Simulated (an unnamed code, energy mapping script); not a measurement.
# GdCuN2: exchange couplings from total energies

Aim: the exchange couplings of GdCuN2 from the energies of a few collinear orders, and the ordering temperature that they give.

Method: PBEsol with U = 4.8 eV on Cu d and U = 4.8 eV on Gd f, around mean field, atomic projectors, atomic projectors, double counting around the mean field; plane waves, collinear spin, no spin–orbit coupling, in the unnamed code.

### 1. The starting structure

Symmetry: Amm2, No. 38, orthorhombic system. Conventional cell: a = 3.608 Å, b = 4.273 Å, c = 6.886 Å, α = 90.00°, β = 90.00°, γ = 90.00°. Nearest to Gd lie 8 N at 2.51 to 3.11 Å and 6 Cu at 2.97 to 3.02 Å. Nearest to Cu lie 4 N at 2.01 to 2.15 Å. Nearest to N lie 1 N at 1.43 Å and 2 Cu at 2.01 to 2.15 Å and 4 Gd at 2.51 to 3.11 Å. invented: TbFeC2 (Amm2) with Cu for Fe, Gd for Tb, N for C. Farther neighbours and most contacts between anions are not listed.

As a file:

```cif
data_structure
_symmetry_space_group_name_H-M 'P 1'
_symmetry_Int_Tables_number 1
_cell_length_a 3.6077
_cell_length_b 4.0518
_cell_length_c 4.0518
_cell_angle_alpha 63.642
_cell_angle_beta 90.000
_cell_angle_gamma 90.000
_cell_volume 53.07
loop_
_atom_site_label
_atom_site_type_symbol
_atom_site_fract_x
_atom_site_fract_y
_atom_site_fract_z
_atom_site_occupancy
Gd1 Gd 0.00000 0.03472 0.03472 1
Cu2 Cu 0.50000 0.38722 0.38722 1
N3 N 0.50000 0.51385 0.84921 1
N4 N 0.50000 0.84921 0.51385 1
```

This cell was built for the study (invented: TbFeC2 (Amm2) with Cu for Fe, Gd for Tb, N for C), not taken from an experiment; the compound need not form in this structure.

The cell was relaxed beforehand in the unnamed code under PBE with U = 6 eV on Cu d and U = 6 eV on Gd f, ortho-atomic projectors, from parallel moments.

A Hubbard U penalises fractional filling of the shell. It raises the cost of virtual hops to the neighbours, so couplings that rest on such hops usually weaken. Double counting around the mean field suits weakly correlated, itinerant shells better than the localised limit. Settings are also changed on purpose: atomic projectors, double counting around the mean field.

### 2. A run to fix the orbital filling

A corrected shell can settle in several orbital fillings. One parallel run, with an occupation width a fifth wider than the orders use, therefore is to supply the occupation matrices. All orders start from them.

input.yaml

```yaml
crystal:
  lattice:
    - [3.607706668, 0.0, 0.0]
    - [0.0, 2.136366784, 3.442770583]
    - [0.0, -2.136366784, 3.442770583]
  atoms:
    - { symbol: Gd, position: [0.0, 0.034717703, 0.034717703], spin: 7.0 }
    - { symbol: Cu, position: [0.5, 0.38722167, 0.38722167] }
    - { symbol: "N", position: [0.5, 0.513846251, 0.849214286] }
    - { symbol: "N", position: [0.5, 0.849214286, 0.513846251] }
magnetization:
  spin_polarized: true
kpoints:
  mp_grid: { grid: [10, 10, 10] }
hamiltonian:
  xc: pbesol
  hubbard:
    sites:
      - { species: Cu, l: d, u_eff: 4.8 }
      - { species: Gd, l: f, u_eff: 4.8 }
    double_counting: amf
    projectors: atomic
scf:
  occupations: { method: fermi_dirac, width: 0.06 }
output:
  eigenvalues: true
```

On the command line:

```
$ dft run input.yaml --threads 4 --pin off --max-ram 8192MiB --backend cpu --events-out ev --progress --plain --runs-dir out
```

Numbers of over 12 decimals in the logs are rounded to 6 here.

What it wrote:

```text
Engine: dft, aarch64-unknown-linux-gnu
Pseudopotentials: kind: paw
Pseudopotential: Gd, paw, valence charge 18, recommended cutoff 420 eV (normal), Gd.paw
Pseudopotential: Cu, paw, valence charge 19, recommended cutoff 420 eV (normal), Cu.paw
Pseudopotential: N, paw, valence charge 5, recommended cutoff 420 eV (normal), N.paw
Functional definition: PBEsol
  exchange = pbesol_x
  correlation = pbesol_c
Crystal: 4 atoms, lattice volume = 53.070 Å³
Basis set: ecut = 420 eV, 1025 PW (Γ)
Bands: 33, of which v1, the nominal top of the filled ones, is band 24 counted from 1 (23 counted from 0)
Symmetry: 4 space group operations
Space group: Amm2 (ITA 38), of the structure as read, at distance tolerance 3.8e-5 Å
Magnetic group: BNS 38.187 (UNI 285), of the structure as read, at distance tolerance 3.8e-5 Å
k-points: 186 of 1000 (time reversal used)
Non-local potential: Gd, projectors of the file, l = 0: 3, l = 1: 2, l = 2: 2, l = 3: 3
Non-local potential: Cu, projectors of the file, l = 0: 3, l = 1: 2, l = 2: 3, l = 3: 1
Non-local potential: N, projectors of the file, l = 0: 2, l = 1: 2, l = 2: 1
PAW form: soft (Blöchl's): semilocal exchange-correlation on the pseudo side does not see the compensation charge
PAW frozen core: Gd, regenerated for the run's functional, and the local potential with it (the file was generated under x = pbe(κ = 0.804, μ = 0.219515), c = pbe(β = 0.066725))
PAW frozen core: Cu, regenerated for the run's functional, and the local potential with it (the file was generated under x = pbe(κ = 0.804, μ = 0.219515), c = pbe(β = 0.066725))
PAW frozen core: N, regenerated for the run's functional, and the local potential with it (the file was generated under x = pbe(κ = 0.804, μ = 0.219515), c = pbe(β = 0.066725))
PAW one-centre angular grid: Gd, 590 points (default); XC on 64 Gauss nodes
PAW one-centre angular grid: Cu, 590 points (default); XC on 64 Gauss nodes
PAW one-centre angular grid: N, 110 points (default); XC on 64 Gauss nodes
Initial density: superposition of atomic densities (chi_scale 0.1, normalization cell, long waves kept (reshape's long-wave potential 0.00 eV rms))
Starting moments: Σ|m| = 7 μB on 1 of 4 sites
Initial wavefunctions: pseudopotential atomic-orbital guess
Functional: x = pbesol(κ = 0.804, μ = 0.123457), c = pbesol(β = 0.046)
SCF iter   1: F=—  HF=-16596.645372 eV  |F-HF|=—  |Δ(HF+E_count)|=         —  Δρ=8.20e-1 (↑5.13e-1 ↓8.20e-1)  dr2=9.10e2  dr2_m=2.65e1  M=1.014 μB ∫|m|=1.193 μB  β_m=0.30  ethr=3.10e-3  ⟨swp⟩=5.8  Hψ=42353  notcnv=0
preconditioner: auto → Kerker (q_TF=auto, 2.674 Å⁻¹)  [metal: Δε(μ)=0.001 eV  Ē_g=10.664 eV  σ=0.060 eV  W_gap=0.01  n_scr=20 (ndim 8)  ℏωp=31.0 eV  f_vac=0.000  D(μ)=4.76/eV (n_scr^D=66)]
[...]
iter 24 met the thresholds in force, and the SCF goes on: an eigenvalue changes by 1.18 meV, over its tolerance of 0.50 meV (output.eigenvalues, Limitations)
SCF iter  24: F=-16574.487377 eV  HF=-16574.487377 eV  |F-HF|=3.76e-8  |Δ(HF+E_count)|=   1.15e-8  Δρ=5.09e-6 (↑3.65e-6 ↓5.09e-6)  dr2=3.81e-8  dr2_m=1.18e-9  M=6.963 μB ∫|m|=6.991 μB  β_m=1.00  ethr=1.11e-10  ⟨swp⟩=1.0  Hψ=34226  notcnv=0
Mixer restart at iter 24: flushing history
SCF iter  25: F=-16574.487375 eV  HF=-16574.487377 eV  |F-HF|=1.92e-6  |Δ(HF+E_count)|=   2.33e-7  Δρ=3.57e-5 (↑2.72e-5 ↓3.57e-5)  dr2=1.74e-6  dr2_m=3.88e-8  M=6.963 μB ∫|m|=6.991 μB  β_m=1.00  ethr=8.11e-11  ⟨swp⟩=2.8  Hψ=21522  notcnv=0  κ⁻¹=1.0e0(r=1)
SCF iter  26: F=-16574.487377 eV  HF=-16574.487377 eV  |F-HF|=3.94e-9  |Δ(HF+E_count)|=   2.36e-7  Δρ=2.15e-6 (↑7.08e-7 ↓2.15e-6)  dr2=4.53e-9  dr2_m=3.47e-10  M=6.963 μB ∫|m|=6.991 μB  ethr=8.11e-11  ⟨swp⟩=1.1  Hψ=34827  notcnv=0
SCF 1 converged in 26 iterations: F = -16574.487377 eV  dr2 = 4.53e-9
[...]
SCF converged after 26 iterations
an eigenvalue changed by more than its tolerance at an iteration that met the thresholds in force, so the SCF went on 2 times, its first undamped step at iteration 24: the last check found none over its tolerance
Magnetization: 6.9631 μB (26.9815 up, 20.0185 down)
Absolute magnetization: 6.9923 μB (∫|ρ↑−ρ↓|, with the PAW one-centre terms)
Spin contamination: 0.0658 ħ² per cell (⟨S²⟩ above its minimum at these occupations)
Per-site moments (μB) at R_I (Å): [(6.767598, 1.034700), (0.00699384, 0.827266), (-0.00401222, 0.591087), (-0.00401222, 0.591087)]
Free energy (F): -16574.487377 eV
Harris-Foulkes:  -16574.487377 eV  (|F-HF|=3.94e-9)
Internal energy: -16574.470816 eV  (E = F + TS)
E sigma→0 (E₀):  -16574.479096 eV
Entropy (-TS):   -0.016561 eV (-4.140 meV/atom)
Fermi energy:    14.394279 eV
--- Per-component energies (eV) ---
  E_band       = -361.340290
  E_kinetic    = 957.175605
  E_local      = -7148.477135  (includes V_loc(G=0)·N_el)
  E_nonlocal   = 782.222716
  E_hartree    = 3081.008406
  E_xc         = -437.263710
  E_vxc        = -516.683514  (∫ρ·V_xc dr)
  E_hubbard    = -0.025579  (on-site DFT+U / exact-exchange correction)
  E_vhub       = -0.051165  (the Hubbard potential's part of the band-sum identity)
  E_paw        = -8220.778541  (= ΣΔE_a)
  E_vpaw       = -597.546463  (= ΣTr[D̂ρ^β])
  E_aug_tail   = 0.000446  (compensation charges beyond the density's cutoff)
  E_ewald      = -5589.256595
  E_core_change = 0.923571  (= ΣΔE_core)
  E_smearing   = -0.016561  (= −TS)
  E_closure    = 0.000000  (closes the sum)
  Σ components = -16574.487377   (vs F -16574.487377, Δ=0.00e0)
DFT+U double counting: amf (around mean field; hamiltonian.hubbard.double_counting)
--- Band table (eV; the first three rows and the last of 372) ---
  k-point 0 ↑: bands = [... 20 lower, 10.4324, 10.8214, 10.8672, 11.2428, 11.7416, 12.4284, 13.5356, 13.6353, ... 5 higher]
  k-point 1 ↑: bands = [... 20 lower, 10.4155, 10.8087, 10.8513, 11.1759, 11.6000, 12.4176, 13.6151, 13.8856, ... 5 higher]
  k-point 2 ↑: bands = [... 20 lower, 10.3930, 10.7895, 10.8562, 10.9201, 11.4152, 12.4563, 13.7611, 14.4567, ... 5 higher]
  k-point 185 ↓: bands = [... 20 lower, 14.6426, 15.1992, 15.2979, 15.3098, 15.3204, 15.4512, 15.4950, 15.6741, ... 5 higher]
Occupation matrices written to <dir>
```

Elapsed: 71 s, on 4 threads of Arm Neoverse V1, shared host; peak memory 0.93 GiB; 4.5 min of CPU time.

This step gave:

```
final state                       : ferromagnetic
electrons in the corrected shells : 7.251, 9.749 e
largest moment                    : 6.768 μB
```

### 3. Run 1 (parallel; cell A, 8 atoms)

Each cell gets its own parallel run on the same mesh, so that most of the mesh error cancels in the differences.

input.yaml

```yaml
crystal:
  lattice:
    - [0.0, 4.272733568, 0.0]
    - [-3.607706668, 2.136366784, -3.442770583]
    - [-3.607706668, 2.136366784, 3.442770583]
  atoms:
    - { symbol: Gd, position: [0.5, 0.465282297, 0.534717703], spin: 7.0 }
    - { symbol: Gd, position: [0.0, 0.965282297, 0.034717703], spin: 7.0 }
    - { symbol: Cu, position: [0.75, 0.86277833, 0.63722167] }
    - { symbol: Cu, position: [0.25, 0.36277833, 0.13722167] }
    - { symbol: "N", position: [0.582315982, 0.568469732, 0.931530268] }
    - { symbol: "N", position: [0.082315982, 0.068469732, 0.431530269] }
    - { symbol: "N", position: [0.917684018, 0.568469731, 0.931530268] }
    - { symbol: "N", position: [0.417684018, 0.068469732, 0.431530269] }
magnetization:
  spin_polarized: true
kpoints:
  mp_grid: { grid: [10, 10, 10] }
hamiltonian:
  xc: pbesol
  hubbard:
    sites:
      - { species: Cu, l: d, u_eff: 4.8 }
      - { species: Gd, l: f, u_eff: 4.8 }
      - { site: 0, l: f, u_eff: 4.8, starting_ns: [{ spin: up, occupation_matrix: gd1_major }, { spin: down, occupation_matrix: gd1_minor }] }
      - { site: 1, l: f, u_eff: 4.8, starting_ns: [{ spin: up, occupation_matrix: gd1_major }, { spin: down, occupation_matrix: gd1_minor }] }
      - { site: 2, l: d, u_eff: 4.8, starting_ns: [{ spin: up, occupation_matrix: cu2_major }, { spin: down, occupation_matrix: cu2_minor }] }
      - { site: 3, l: d, u_eff: 4.8, starting_ns: [{ spin: up, occupation_matrix: cu2_major }, { spin: down, occupation_matrix: cu2_minor }] }
    double_counting: amf
    projectors: atomic
    occupation_matrices:
      gd1_major:
        matrix:
          - [0.999, 0.0, 0.0, 0.0, 0.0, 0.0, 0.0]
          - [0.0, 0.999, 0.0, 0.0, 0.0, 0.0, 0.0]
          - [0.0, 0.0, 0.999, 0.0, 0.0, 0.0, 0.0]
          - [0.0, 0.0, 0.0, 0.999, 0.0, 0.0, 0.0]
          - [0.0, 0.0, 0.0, 0.0, 0.999, 0.0, 0.0]
          - [0.0, 0.0, 0.0, 0.0, 0.0, 0.999, 0.0]
          - [0.0, 0.0, 0.0, 0.0, 0.0, 0.0, 0.999]
      gd1_minor:
        matrix:
          - [0.029, 0.0, 0.0, 0.002, 0.0, 0.0, 0.0]
          - [0.0, 0.027, 0.0, 0.0, 0.0, -0.001, 0.0]
          - [0.0, 0.0, 0.015, 0.0, 0.0, 0.0, -0.007]
          - [0.002, 0.0, 0.0, 0.011, 0.0, 0.0, 0.0]
          - [0.0, 0.0, 0.0, 0.0, 0.118, 0.0, 0.0]
          - [0.0, -0.001, 0.0, 0.0, 0.0, 0.021, 0.0]
          - [0.0, 0.0, -0.007, 0.0, 0.0, 0.0, 0.034]
      cu2_major:
        matrix:
          - [0.973, 0.0, 0.0, 0.006, 0.0]
          - [0.0, 0.99, 0.0, 0.0, 0.0]
          - [0.0, 0.0, 0.949, 0.0, 0.0]
          - [0.006, 0.0, 0.0, 0.973, 0.0]
          - [0.0, 0.0, 0.0, 0.0, 0.992]
      cu2_minor:
        matrix:
          - [0.972, 0.0, 0.0, 0.007, 0.0]
          - [0.0, 0.988, 0.0, 0.0, 0.0]
          - [0.0, 0.0, 0.951, 0.0, 0.0]
          - [0.007, 0.0, 0.0, 0.972, 0.0]
          - [0.0, 0.0, 0.0, 0.0, 0.99]
scf:
  occupations: { method: fermi_dirac, width: 0.05 }
output:
  eigenvalues: true
```

What it wrote:

```text
[...]
Crystal: 8 atoms, lattice volume = 106.139 Å³
Basis set: ecut = 420 eV, 2073 PW (Γ)
Bands: 65, of which v1, the nominal top of the filled ones, is band 47 counted from 1 (46 counted from 0)
Symmetry: 8 space group operations
[...]
k-points: 171 of 1000 (time reversal used)
[...]
Starting moments: Σ|m| = 14 μB on 2 of 8 sites
[...]
SCF iter   1: F=—  HF=-33187.969888 eV  |F-HF|=—  |Δ(HF+E_count)|=         —  Δρ=9.31e-1 (↑4.75e-1 ↓9.31e-1)  dr2=1.78e3  dr2_m=1.39e2  M=1.127 μB ∫|m|=1.384 μB  β_m=0.30  ethr=3.10e-3  ⟨swp⟩=6.0  Hψ=72106  notcnv=0  defer=30
[...]
SCF iter  22: F=-33148.970634 eV  HF=-33148.970634 eV  |F-HF|=1.97e-8  |Δ(HF+E_count)|=   1.75e-9  Δρ=3.12e-6 (↑2.50e-6 ↓3.12e-6)  dr2=4.48e-8  dr2_m=8.11e-10  M=13.927 μB ∫|m|=13.984 μB  ethr=1.06e-10  ⟨swp⟩=12.2  Hψ=82905  notcnv=0
SCF 1 converged in 22 iterations: F = -33148.970634 eV  dr2 = 4.48e-8
[...]
SCF converged after 22 iterations
Magnetization: 13.9270 μB (53.9635 up, 40.0365 down)
Absolute magnetization: 13.9851 μB (∫|ρ↑−ρ↓|, with the PAW one-centre terms)
[...]
Per-site moments (μB) at R_I (Å): [(6.768303, 1.034700), (6.768303, 1.034700), (0.00686024, 0.827266), (0.00686024, 0.827266), (-0.00401315, 0.591087), (-0.00401315, 0.591087), (-0.00401315, 0.591087), (-0.00401315, 0.591087)]
Free energy (F): -33148.970634 eV
[...]
Internal energy: -33148.947993 eV  (E = F + TS)
E sigma→0 (E₀):  -33148.959314 eV
Entropy (-TS):   -0.022641 eV (-2.830 meV/atom)
Fermi energy:    14.400047 eV
[...]
DFT+U double counting: amf (around mean field; hamiltonian.hubbard.double_counting)
--- Specified on-site occupations, and those of the state reported ---
  electrons in the specified blocks: 33.9960 specified, 33.9994 found
  site 0 (l=f) ↓: largest change of an orbital's occupation 0.0011; electrons 0.2550 specified, 0.2541 found; spectral distance 0.0012
[...]
site 1 (l=f) ↑: largest change of an orbital's occupation 0.0010; electrons 6.9930 specified, 6.9965 found; spectral distance 0.0018
[...]
site 2 (l=d) ↓: largest change of an orbital's occupation 0.0004; electrons 4.8730 specified, 4.8725 found; spectral distance 0.0005
[...]
site 2 (l=d) ↑: largest change of an orbital's occupation 0.0003; electrons 4.8770 specified, 4.8767 found; spectral distance 0.0004
[...]
--- Band table (eV; the first three rows and the last of 342) ---
  k-point 0 ↑: bands = [... 43 lower, 10.8212, 10.8675, 11.0593, 11.2423, 11.3167, 11.4814, 11.7412, 12.4272, ... 14 higher]
  k-point 1 ↑: bands = [... 43 lower, 10.8057, 10.8792, 11.0543, 11.2171, 11.2771, 11.4619, 11.6062, 12.5011, ... 14 higher]
  k-point 2 ↑: bands = [... 43 lower, 10.7594, 10.9232, 11.0327, 11.1588, 11.1652, 11.3277, 11.4200, 12.6368, ... 14 higher]
  k-point 170 ↓: bands = [... 43 lower, 15.1843, 15.2648, 15.2648, 15.2910, 15.2910, 15.3038, 15.3038, 15.4077, ... 14 higher]
Occupation matrices written to <dir>
```

Wall time 3.3 min (4 threads); peak memory 2 GiB.

Spin moment in the sphere by atom:

```
atom  spin moment in the sphere (μB)
 Gd1                            6.77
 Gd2                            6.77
 Cu3                            0.01
 Cu4                            0.01
  N5                            0.00
  N6                            0.00
  N7                            0.00
  N8                            0.00
```

The run ends ferromagnetic.

### 4. Order 2: compensated +−, cell A of 8 atoms

This order reverses 2 of the 2 neighbours at 3.61 Å, 4 of the 4 neighbours at 4.05 Å and 0 of the 2 neighbours at 4.27 Å, counted for an average magnetic atom.

Changes to input.yaml since step 3:

```diff
@@ -7,3 +7,3 @@
     - { symbol: Gd, position: [0.5, 0.465282297, 0.534717703], spin: 7.0 }
-    - { symbol: Gd, position: [0.0, 0.965282297, 0.034717703], spin: 7.0 }
+    - { symbol: Gd, position: [0.0, 0.965282297, 0.034717703], spin: -7.0 }
     - { symbol: Cu, position: [0.75, 0.86277833, 0.63722167] }
@@ -25,3 +25,3 @@
       - { site: 0, l: f, u_eff: 4.8, starting_ns: [{ spin: up, occupation_matrix: gd1_major }, { spin: down, occupation_matrix: gd1_minor }] }
-      - { site: 1, l: f, u_eff: 4.8, starting_ns: [{ spin: up, occupation_matrix: gd1_major }, { spin: down, occupation_matrix: gd1_minor }] }
+      - { site: 1, l: f, u_eff: 4.8, starting_ns: [{ spin: up, occupation_matrix: gd1_minor }, { spin: down, occupation_matrix: gd1_major }] }
       - { site: 2, l: d, u_eff: 4.8, starting_ns: [{ spin: up, occupation_matrix: cu2_major }, { spin: down, occupation_matrix: cu2_minor }] }
```

What it wrote:

```text
Warning: crystal.symmetry: narrowed to the stabiliser of the occupation matrices — unitary ops 4 → 4, anti-unitary 4 → 0; lowered by the specified shells (site 2, l: d), (site 3, l: d); largest admitted image defect 4.4e-16, smallest excluded 2.0e-3 — at a rounding scale rather than a splitting's, so precision (not physics) most likely lowered the group: (i) a fixed point transcribed at too few decimals — re-emit the block at full precision (to 7 decimals or more, rounded to nearest) from a symmetrised source (a converged report's `n_mat` / `n_mat_spinor`) (of a frozen-density pass: in the run whose state it reads); [rest of the remark cut]
[...]
Crystal: 8 atoms, lattice volume = 106.139 Å³
Basis set: ecut = 420 eV, 2073 PW (Γ)
Bands: 65, of which v1, the nominal top of the filled ones, is band 47 counted from 1 (46 counted from 0)
Symmetry: 4 space group operations
[...]
k-points: 171 of 1000 (time reversal used)
[...]
Starting moments: Σ|m| = 14 μB on 2 of 8 sites
Starting magnetic order: antiferromagnet; a translation exchanges its spin sublattices: spin-degenerate at every k-point
[...]
SCF iter   1: F=—  HF=-33187.963385 eV  |F-HF|=—  |Δ(HF+E_count)|=         —  Δρ=7.40e-1 (↑7.39e-1 ↓7.40e-1)  dr2=1.78e3  dr2_m=1.39e2  M=0.003 μB ∫|m|=0.971 μB  β_m=0.30  ethr=3.10e-3  ⟨swp⟩=5.7  Hψ=70673  notcnv=0  defer=855
[...]
SCF iter  23: F=-33148.981372 eV  HF=-33148.981372 eV  |F-HF|=3.32e-8  |Δ(HF+E_count)|=   1.71e-7  Δρ=3.69e-6 (↑3.69e-6 ↓3.09e-6)  dr2=4.06e-8  dr2_m=1.27e-9  M=0.000 μB ∫|m|=13.967 μB  ethr=1.06e-10  ⟨swp⟩=11.9  Hψ=94723  notcnv=0
SCF 1 converged in 23 iterations: F = -33148.981372 eV  dr2 = 4.06e-8
[...]
SCF converged after 23 iterations
Magnetization: 0.0000 μB (47.0000 up, 47.0000 down)
Absolute magnetization: 13.9747 μB (∫|ρ↑−ρ↓|, with the PAW one-centre terms)
[...]
Per-site moments (μB) at R_I (Å): [(6.767021, 1.034700), (-6.767001, 1.034700), (1.4489097904264972e-7, 0.827266), (1.448909789863707e-7, 0.827266), (4.597515770665971e-7, 0.591087), (4.5975157652627414e-7, 0.591087), (4.5975157704272654e-7, 0.591087), (4.597515770721817e-7, 0.591087)]
Free energy (F): -33148.981372 eV
[...]
Internal energy: -33148.959355 eV  (E = F + TS)
E sigma→0 (E₀):  -33148.970364 eV
Entropy (-TS):   -0.022017 eV (-2.752 meV/atom)
Fermi energy:    14.400397 eV
[...]
DFT+U double counting: amf (around mean field; hamiltonian.hubbard.double_counting)
--- Specified on-site occupations, and those of the state reported ---
  electrons in the specified blocks: 33.9960 specified, 33.9997 found
[...]
--- Band table (eV; the first three rows and the last of 342) ---
  k-point 0 ↑: bands = [... 43 lower, 12.3092, 13.3829, 13.3994, 13.7643, 13.9670, 14.9662, 15.1171, 15.2547, ... 14 higher]
  k-point 1 ↑: bands = [... 43 lower, 12.4197, 13.4353, 13.4710, 13.8416, 13.9332, 14.9470, 15.1256, 15.2582, ... 14 higher]
  k-point 2 ↑: bands = [... 43 lower, 12.6046, 13.5746, 13.6859, 13.8337, 14.0572, 14.8689, 15.1471, 15.2694, ... 14 higher]
  k-point 170 ↓: bands = [... 43 lower, 12.6969, 12.7074, 13.3807, 13.4388, 14.9568, 15.2006, 15.2385, 15.2523, ... 14 higher]
Occupation matrices written to <dir>
```

Run time: 3.5 min. Hardware: 4 threads; peak memory 2.1 GiB; 14 min of CPU time.

Spin moment in the sphere by atom:

```
atom  spin moment in the sphere (μB)
 Gd1                            6.77
 Gd2                           -6.77
 Cu3                            0.00
 Cu4                            0.00
  N5                            0.00
  N6                            0.00
  N7                            0.00
  N8                            0.00
```

The run ends antiferromagnetic, 5.52 meV a magnetic atom below the parallel order of its cell, a difference that unlike orbital or electronic states can set, not exchange alone (energies taken at zero occupation width, not the printed F).

[end of part 1 of 3]

[Logs and program files are shortened in this print: banners, set-up blocks, solver, clock and traceback lines can be left out without a mark of their own.]

[Logs are printed without paths, hosts, clocks, repeated set-up lines and the standing remarks that a program may print on its own settings, such as how far it seeks lower states.]

[Hosts, paths, dates, database ids (printed as entryN), source tags and the programs' standing remarks are cut or masked in the printed files.]

[Where a cell is said to come from a database of computed structures, the database is the Materials Project.]
